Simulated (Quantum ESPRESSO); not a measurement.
# AgBr under uniaxial strain along [110], part 2 of 3

How do the gap, the valleys and the masses of AgBr change under stress along [110]? The cell was relaxed beforehand at this level; its volume lies 4.1 % over that of the starting entry.

Quantum ESPRESSO 7.5; DFT PBE, scalar-relativistic, plane waves, GBRV ultrasoft pseudopotentials.

So far, gap (eV): step 4 (band edges, strain +0 %) 0.679; step 6 (strain -0.005) 0.670; step 8 (strain 0.005) 0.67.

The database entry behind the starting cell differs from later determinations by our own check (about 0.6 % short of the room-temperature cell), so it need not match the best structure at ambient conditions.

### 9. Cell, strain -1 %

The cell differs from the one that the last finished run ended in (c 4.134 → 4.073 Å, α 59.8 → 60.3°, β 59.8 → 60.3°, γ 59.8 → 60.4°; other edges change by under 0.2 %).

File scf.in:

```
&control
   calculation = 'scf'
   prefix = 'x'
   outdir = './tmp'
   pseudo_dir = './pseudo'
   tprnfor = .true.
   tstress = .true.
/
&system
   ibrav = 0
   nat = 2
   ntyp = 2
   ecutwfc = 40.0
   ecutrho = 240.0
   occupations = 'smearing'
   smearing = 'gaussian'
   degauss = 0.001
/
&electrons
   conv_thr = 1.0d-10
   mixing_beta = 0.7
   electron_maxstep = 100
/
ATOMIC_SPECIES
 Ag    107.8682  Ag.upf
 Br     79.9040  Br.upf
CELL_PARAMETERS angstrom
    -0.021901218    2.901680599    2.913352458
     2.901680599   -0.021901218    2.913352458
     2.879779381    2.879779381    0.000000000
ATOMIC_POSITIONS crystal
 Ag     0.000000000   0.000000000   0.000000000
 Br     0.500000000   0.500000000   0.500000000
K_POINTS automatic
 6 6 6 0 0 0
```

Command:

```sh
$ OMP_NUM_THREADS=1 mpirun -n 4 pw.x -nk 4 -in scf.in > scf.out
```

Log:

```text
[banner, memory and clock lines left out]
Program PWSCF v.7.5

     Message from routine setup:
     using ibrav=0 with symmetry is DISCOURAGED, use correct ibrav instead

     G-vector sticks info

     bravais-lattice index     =            0
     lattice parameter (alat)  =       7.7704  a.u.
     unit-cell volume          =     331.0504 (a.u.)^3
     number of atoms/cell      =            2
     number of atomic types    =            2
[...]
Total force =     0.000000     Total SCF correction =     0.000000

     Computing stress (Cartesian axis) and pressure

          total   stress  (Ry/bohr**3)                   (kbar)     P=        0.68
   0.00000711   0.00000748   0.00000000            1.05        1.10        0.00
   0.00000748   0.00000711  -0.00000000            1.10        1.05       -0.00
  -0.00000000  -0.00000000  -0.00000030           -0.00       -0.00       -0.04

     XML data file, charge density, pseudopotentials, collected wavefunctions
[key lines of the parts left out:]
!    total energy              =    -342.51448218 Ry
the Fermi energy is     7.9290 ev
convergence has been achieved in  10 iterations
```

Wall time 5.2 s (4 MPI ranks of Arm Neoverse V2, shared host); peak memory 0.1 GiB.

With a free strain of +0.51 % and +0.15 %, built into this cell, the stress on the free axes is gone.

### 10. Band edges, strain -1 %

File bands.in:

```
&control
  verbosity = 'high'
   calculation = 'bands'
   prefix = 'x'
   outdir = './tmp'
   pseudo_dir = './pseudo'
/
&system
  nbnd = 21
   ibrav = 0
   nat = 2
   ntyp = 2
   ecutwfc = 40.0
   ecutrho = 240.0
   occupations = 'smearing'
   smearing = 'gaussian'
   degauss = 0.001
/
&electrons
  diago_full_acc = .true.
  diago_thr_init = 1.0d-9
   conv_thr = 1.0d-10
   mixing_beta = 0.7
   electron_maxstep = 100
/
ATOMIC_SPECIES
 Ag    107.8682  Ag.upf
 Br     79.9040  Br.upf
CELL_PARAMETERS angstrom
    -0.021901218    2.901680599    2.913352458
     2.901680599   -0.021901218    2.913352458
     2.879779381    2.879779381    0.000000000
ATOMIC_POSITIONS crystal
 Ag     0.000000000   0.000000000   0.000000000
 Br     0.500000000   0.500000000   0.500000000
K_POINTS crystal
 159
   0.000000000  0.000000000  0.000000000 1
  -0.000027885  0.003694534  0.003666649 1
   0.003694534 -0.000027885  0.003666649 1
   0.003709396  0.003709396  0.000000000 1
   0.002592712  0.002592712  0.005185425 1
  -0.002632148  0.002632148  0.000000000 1
   0.002603221  0.005235369  0.002592712 1
  -0.002642657 -0.000010508  0.002592712 1
      [... 151 more points cut here ...]
```

Command:

```sh
$ OMP_NUM_THREADS=1 mpirun -n 4 pw.x -nk 4 -in bands.in > bands.out
```

Log:

```text
[banner, memory and clock lines left out]
Program PWSCF v.7.5

     Atomic positions and unit cell read from directory:
     ./tmp/x.save/

     Message from routine setup:
     using ibrav=0 with symmetry is DISCOURAGED, use correct ibrav instead

     G-vector sticks info

     bravais-lattice index     =            0
     lattice parameter (alat)  =       7.7704  a.u.
     unit-cell volume          =     331.0504 (a.u.)^3
     number of atoms/cell      =            2
     number of atomic types    =            2
     number of electrons       =        26.00
[...]
17.6331  18.8756  19.2348  19.2638  19.3462

          k = 0.0000 0.0052 0.0000 (  1423 PWs)   bands (ev):

[...]
17.6331  18.8756  19.2348  19.2638  19.3462

          k =-0.0000 0.0000 0.0052 (  1425 PWs)   bands (ev):

[...]
17.6338  18.8752  19.2251  19.2689  19.3511

     [... levels at further points cut ...]
          k = 0.3818-0.3818 0.3226 (  1423 PWs)   bands (ev):

   -82.4225 -45.9399 -45.9399 -45.9384  -6.8547   2.6422   3.6593   3.6899
     5.2179   5.2351   5.5433   7.5318   7.5657  11.5479  13.6642  14.6121
    14.6892  19.7605  20.7541  20.9051  21.8693

     XML data file, pseudopotentials, collected wavefunctions
```

The job ended after 7.4 s (4 MPI ranks; peak memory 0.1 GiB).

Principal masses from central differences at 0.008 and 0.03 1/Å; none where several bands meet, where no mass tensor could be fitted or where the gap at the point is too small for a parabola; 0.04 and 0.08 1/Å away from Γ, extrapolated to zero step, since the plane-wave count jumps with k; none for the valence maximum, since another band lies close below it and the curvature changes within a few kT or between the two step lengths. Band extrema:

| band | point | k1 | k2 | k3 | valleys in the zone | degeneracy | E - E_VBM (eV) | direct gap there (eV) | m1 (m_e) | m2 (m_e) | m3 (m_e) | DOS mass of one valley (m_e) | conductivity mass (m_e) | non-parabolicity (1/eV) |
| --- | --- | --- | --- | --- | --- | --- | --- | --- | --- | --- | --- | --- | --- | --- |
| conduction | Γ | 0 | 0 | 0 | 1 | 1 | 0.6603 | 2.447 | 0.192 | 0.192 | 0.194 | 0.193 | 0.193 | - |
| valence | S | 0 | 0 | 0.5 | 2 | 1 | 0 | 3.798 | - | - | - | - | - | - |
| valence | R | 0 | 0.5 | 0 | 2 | 1 | -0.0147 | 3.861 | 0.319 | 0.627 | 4.41 | 0.959 | 0.605 | - |

The gap is 0.660 eV, -19 meV against the first member of the series.

### 11. Cell, strain +1 %

The cell differs from the one that the last finished run ended in (c 4.073 → 4.155 Å, α 60.3 → 59.6°, β 60.3 → 59.6°, γ 60.4 → 59.6°; other edges change by under 0.2 %).

Edit scf.in of step 9 so:

```diff
@@ -27,5 +27,5 @@
 CELL_PARAMETERS angstrom
-    -0.021901218    2.901680599    2.913352458
-     2.901680599   -0.021901218    2.913352458
-     2.879779381    2.879779381    0.000000000
+     0.023702996    2.914253746    2.899016682
+     2.914253746    0.023702996    2.899016682
+     2.937956743    2.937956743    0.000000000
 ATOMIC_POSITIONS crystal
```

Command:

```sh
$ OMP_NUM_THREADS=1 mpirun -n 4 pw.x -nk 4 -in scf.in > scf.out
```

Log:

```text
[banner, memory and clock lines left out]
Program PWSCF v.7.5

     Message from routine setup:
     using ibrav=0 with symmetry is DISCOURAGED, use correct ibrav instead

     G-vector sticks info

     bravais-lattice index     =            0
     lattice parameter (alat)  =       7.7681  a.u.
     unit-cell volume          =     332.2793 (a.u.)^3
     number of atoms/cell      =            2
     number of atomic types    =            2
[...]
Total force =     0.000000     Total SCF correction =     0.000000

     Computing stress (Cartesian axis) and pressure

          total   stress  (Ry/bohr**3)                   (kbar)     P=       -0.84
  -0.00000864  -0.00000795  -0.00000000           -1.27       -1.17       -0.00
  -0.00000795  -0.00000864  -0.00000000           -1.17       -1.27       -0.00
  -0.00000000  -0.00000000   0.00000013           -0.00       -0.00        0.02

     XML data file, charge density, pseudopotentials, collected wavefunctions
[key lines of the parts left out:]
!    total energy              =    -342.51453194 Ry
the Fermi energy is     7.8524 ev
convergence has been achieved in  10 iterations
```

It took 5.2 s on 4 MPI ranks; peak memory 0.1 GiB; 20 s of CPU time.

With a free strain of -0.63 % and -0.34 %, built into this cell, the stress on the free axes is gone.

### 12. Band edges, strain +1 %

File bands.in:

```
&control
  verbosity = 'high'
   calculation = 'bands'
   prefix = 'x'
   outdir = './tmp'
   pseudo_dir = './pseudo'
/
&system
  nbnd = 21
   ibrav = 0
   nat = 2
   ntyp = 2
   ecutwfc = 40.0
   ecutrho = 240.0
   occupations = 'smearing'
   smearing = 'gaussian'
   degauss = 0.001
/
&electrons
  diago_full_acc = .true.
  diago_thr_init = 1.0d-9
   conv_thr = 1.0d-10
   mixing_beta = 0.7
   electron_maxstep = 100
/
ATOMIC_SPECIES
 Ag    107.8682  Ag.upf
 Br     79.9040  Br.upf
CELL_PARAMETERS angstrom
     0.023702996    2.914253746    2.899016682
     2.914253746    0.023702996    2.899016682
     2.937956743    2.937956743    0.000000000
ATOMIC_POSITIONS crystal
 Ag     0.000000000   0.000000000   0.000000000
 Br     0.500000000   0.500000000   0.500000000
K_POINTS crystal
 159
   0.000000000  0.000000000  0.000000000 1
   0.000030180  0.003710543  0.003740723 1
   0.003710543  0.000030180  0.003740723 1
   0.003691143  0.003691143  0.000000000 1
   0.002645090  0.002645090  0.005290181 1
  -0.002602410  0.002602410  0.000000000 1
   0.002631372  0.005233782  0.002645090 1
  -0.002588692  0.000013718  0.002645090 1
      [... 151 more points cut here ...]
```

Command:

```sh
$ OMP_NUM_THREADS=1 mpirun -n 4 pw.x -nk 4 -in bands.in > bands.out
```

Log:

```text
[banner, memory and clock lines left out]
Program PWSCF v.7.5

     Atomic positions and unit cell read from directory:
     ./tmp/x.save/

     Message from routine setup:
     using ibrav=0 with symmetry is DISCOURAGED, use correct ibrav instead

     G-vector sticks info

     bravais-lattice index     =            0
     lattice parameter (alat)  =       7.7681  a.u.
     unit-cell volume          =     332.2793 (a.u.)^3
     number of atoms/cell      =            2
     number of atomic types    =            2
     number of electrons       =        26.00
[...]
17.5702  18.8255  19.1156  19.2036  19.2961

          k = 0.0000 0.0052 0.0000 (  1431 PWs)   bands (ev):

[...]
17.5702  18.8255  19.1156  19.2036  19.2961

          k =-0.0000 0.0000 0.0052 (  1431 PWs)   bands (ev):

[...]
17.5708  18.8253  19.1207  19.2086  19.2863

     [... levels at further points cut ...]
          k = 0.3857-0.3857 0.3243 (  1428 PWs)   bands (ev):

   -82.4709 -45.9892 -45.9877 -45.9861  -6.8823   2.6261   3.6002   3.6112
     5.1837   5.1870   5.5161   7.4925   7.4929  11.4439  13.6168  14.3322
    14.6680  19.6726  20.7521  20.8935  21.8270

     XML data file, pseudopotentials, collected wavefunctions
```

Run time: 6.7 s. Hardware: 4 MPI ranks; peak memory 0.1 GiB; 26 s of CPU time.

Principal masses from central differences at 0.008 and 0.03 1/Å; none where several bands meet, where no mass tensor could be fitted or where the gap at the point is too small for a parabola; 0.04 and 0.08 1/Å away from Γ, extrapolated to zero step, since the plane-wave count jumps with k. Band extrema:

```
      band  point  k1   k2   k3  valleys in the zone  degeneracy  E - E_VBM (eV)  direct gap there (eV)  m1 (m_e)  m2 (m_e)  m3 (m_e)  DOS mass of one valley (m_e)  conductivity mass (m_e)  non-parabolicity (1/eV)
conduction      Γ   0    0    0                    1           1          0.6614                  2.423     0.192     0.194     0.194                         0.193                    0.193                        -
   valence      S   0    0  0.5                    2           1               0                  3.858     0.262       1.1      1.52                         0.758                    0.556                        -
   valence      R   0  0.5    0                    2           1          -0.009                  3.814     0.261      1.14      1.83                         0.817                    0.571                        -
```

The gap is 0.661 eV, -18 meV against the first member of the series.

### 13. Cell, strain -1.5 %

The cell differs from the one that the last finished run ended in (c 4.155 → 4.052 Å, α 59.6 → 60.5°, β 59.6 → 60.5°, γ 59.6 → 60.6°; other edges change by under 0.2 %).

Edit scf.in of step 11 so:

```diff
@@ -27,5 +27,5 @@
 CELL_PARAMETERS angstrom
-     0.023702996    2.914253746    2.899016682
-     2.914253746    0.023702996    2.899016682
-     2.937956743    2.937956743    0.000000000
+    -0.033455787    2.898690828    2.916594488
+     2.898690828   -0.033455787    2.916594488
+     2.865235041    2.865235041    0.000000000
 ATOMIC_POSITIONS crystal
```

Command:

```sh
$ OMP_NUM_THREADS=1 mpirun -n 4 pw.x -nk 4 -in scf.in > scf.out
```

Log:

```text
[banner, memory and clock lines left out]
Program PWSCF v.7.5

     Message from routine setup:
     using ibrav=0 with symmetry is DISCOURAGED, use correct ibrav instead

     G-vector sticks info

     bravais-lattice index     =            0
     lattice parameter (alat)  =       7.7709  a.u.
     unit-cell volume          =     330.7110 (a.u.)^3
     number of atoms/cell      =            2
     number of atomic types    =            2
[...]
Total force =     0.000000     Total SCF correction =     0.000000

     Computing stress (Cartesian axis) and pressure

          total   stress  (Ry/bohr**3)                   (kbar)     P=        1.09
   0.00001126   0.00001141  -0.00000000            1.66        1.68       -0.00
   0.00001141   0.00001126  -0.00000000            1.68        1.66       -0.00
  -0.00000000  -0.00000000  -0.00000037           -0.00       -0.00       -0.05

     XML data file, charge density, pseudopotentials, collected wavefunctions
[key lines of the parts left out:]
!    total energy              =    -342.51443396 Ry
the Fermi energy is     7.9364 ev
convergence has been achieved in  10 iterations
```

Wall time 5.1 s (4 MPI ranks); peak memory 0.1 GiB; 20 s of CPU time.

With a free strain of +0.80 % and +0.27 %, built into this cell, the stress on the free axes is gone.

### 14. Band edges, strain -1.5 %

File bands.in:

```
&control
  verbosity = 'high'
   calculation = 'bands'
   prefix = 'x'
   outdir = './tmp'
   pseudo_dir = './pseudo'
/
&system
  nbnd = 21
   ibrav = 0
   nat = 2
   ntyp = 2
   ecutwfc = 40.0
   ecutrho = 240.0
   occupations = 'smearing'
   smearing = 'gaussian'
   degauss = 0.001
/
&electrons
  diago_full_acc = .true.
  diago_thr_init = 1.0d-9
   conv_thr = 1.0d-10
   mixing_beta = 0.7
   electron_maxstep = 100
/
ATOMIC_SPECIES
 Ag    107.8682  Ag.upf
 Br     79.9040  Br.upf
CELL_PARAMETERS angstrom
    -0.033455787    2.898690828    2.916594488
     2.898690828   -0.033455787    2.916594488
     2.865235041    2.865235041    0.000000000
ATOMIC_POSITIONS crystal
 Ag     0.000000000   0.000000000   0.000000000
 Br     0.500000000   0.500000000   0.500000000
K_POINTS crystal
 159
   0.000000000  0.000000000  0.000000000 1
  -0.000042597  0.003690728  0.003648131 1
   0.003690728 -0.000042597  0.003648131 1
   0.003713523  0.003713523  0.000000000 1
   0.002579618  0.002579618  0.005159236 1
  -0.002639859  0.002639859  0.000000000 1
   0.002595737  0.005235596  0.002579618 1
  -0.002655978 -0.000016119  0.002579618 1
      [... 151 more points cut here ...]
```

Command:

```sh
$ OMP_NUM_THREADS=1 mpirun -n 4 pw.x -nk 4 -in bands.in > bands.out
```

Log:

```text
[banner, memory and clock lines left out]
Program PWSCF v.7.5

     Atomic positions and unit cell read from directory:
     ./tmp/x.save/

     Message from routine setup:
     using ibrav=0 with symmetry is DISCOURAGED, use correct ibrav instead

     G-vector sticks info

     bravais-lattice index     =            0
     lattice parameter (alat)  =       7.7709  a.u.
     unit-cell volume          =     330.7110 (a.u.)^3
     number of atoms/cell      =            2
     number of atomic types    =            2
     number of electrons       =        26.00
[...]
17.7026  18.8677  19.2482  19.2822  19.4080

          k = 0.0000 0.0052-0.0000 (  1423 PWs)   bands (ev):

[...]
17.7026  18.8677  19.2482  19.2822  19.4080

          k = 0.0000-0.0000 0.0052 (  1419 PWs)   bands (ev):

[...]
17.7034  18.8667  19.2391  19.2871  19.4132

     [... levels at further points cut ...]
          k = 0.3808-0.3808 0.3223 (  1429 PWs)   bands (ev):

   -82.4097 -45.9277 -45.9269 -45.9254  -6.8465   2.6469   3.6718   3.7152
     5.2253   5.2491   5.5517   7.5428   7.5848  11.5744  13.6773  14.6866
    14.6981  19.7839  20.7098  20.9486  21.8960

     XML data file, pseudopotentials, collected wavefunctions
```

Elapsed: 6.8 s, on 4 MPI ranks; peak memory 0.1 GiB.

Principal masses from central differences at 0.008 and 0.03 1/Å; none where several bands meet, where no mass tensor could be fitted or where the gap at the point is too small for a parabola; 0.04 and 0.08 1/Å away from Γ, extrapolated to zero step, since the plane-wave count jumps with k. Band extrema:

| band | point | k1 | k2 | k3 | valleys in the zone | degeneracy | E - E_VBM (eV) | direct gap there (eV) | m1 (m_e) | m2 (m_e) | m3 (m_e) | DOS mass of one valley (m_e) | conductivity mass (m_e) | non-parabolicity (1/eV) |
| --- | --- | --- | --- | --- | --- | --- | --- | --- | --- | --- | --- | --- | --- | --- |
| conduction | Γ | 0 | 0 | 0 | 1 | 1 | 0.6488 | 2.431 | 0.192 | 0.192 | 0.194 | 0.193 | 0.193 | - |
| valence | S | 0 | 0 | 0.5 | 2 | 1 | 0 | 3.772 | 0.299 | 0.511 | 8.1 | 1.07 | 0.554 | - |
| valence | R | 0 | 0.5 | 0 | 2 | 1 | -0.0227 | 3.868 | 0.301 | 0.587 | 6.93 | 1.07 | 0.581 | - |

The gap is 0.649 eV, -30 meV against the first member of the series.

### 15. Cell, strain +1.5 %

The cell differs from the one that the last finished run ended in (c 4.052 → 4.175 Å, α 60.5 → 59.5°, β 60.5 → 59.5°, γ 60.6 → 59.5°; other edges change by under 0.2 %).

Edit scf.in of step 13 so:

```diff
@@ -27,5 +27,5 @@
 CELL_PARAMETERS angstrom
-    -0.033455787    2.898690828    2.916594488
-     2.898690828   -0.033455787    2.916594488
-     2.865235041    2.865235041    0.000000000
+     0.035062764    2.917438319    2.895359507
+     2.917438319    0.035062764    2.895359507
+     2.952501083    2.952501083    0.000000000
 ATOMIC_POSITIONS crystal
```

Command:

```sh
$ OMP_NUM_THREADS=1 mpirun -n 4 pw.x -nk 4 -in scf.in > scf.out
```

Log:

```text
[banner, memory and clock lines left out]
Program PWSCF v.7.5

     Message from routine setup:
     using ibrav=0 with symmetry is DISCOURAGED, use correct ibrav instead

     G-vector sticks info

     bravais-lattice index     =            0
     lattice parameter (alat)  =       7.7676  a.u.
     unit-cell volume          =     332.5598 (a.u.)^3
     number of atoms/cell      =            2
     number of atomic types    =            2
[...]
Total force =     0.000000     Total SCF correction =     0.000000

     Computing stress (Cartesian axis) and pressure

          total   stress  (Ry/bohr**3)                   (kbar)     P=       -1.20
  -0.00001231  -0.00001172  -0.00000000           -1.81       -1.72       -0.00
  -0.00001172  -0.00001231   0.00000000           -1.72       -1.81        0.00
  -0.00000000   0.00000000   0.00000012           -0.00        0.00        0.02

     XML data file, charge density, pseudopotentials, collected wavefunctions
[key lines of the parts left out:]
!    total energy              =    -342.51450921 Ry
the Fermi energy is     7.8259 ev
convergence has been achieved in  10 iterations
```

It took 5.2 s on 4 MPI ranks; peak memory 0.1 GiB; 20 s of CPU time.

With a free strain of -0.91 % and -0.46 %, built into this cell, the stress on the free axes is gone.

[end of part 2 of 3]

[Launcher and loader lines and one remark on files are left out of these logs.]

[Logs are printed without paths, hosts, clocks, repeated set-up lines and the standing remarks that a program may print on its own settings, such as how far it seeks lower states.]

[Hosts, paths, dates, database ids (printed as entryN), source tags and the programs' standing remarks are cut or masked in the printed files.]
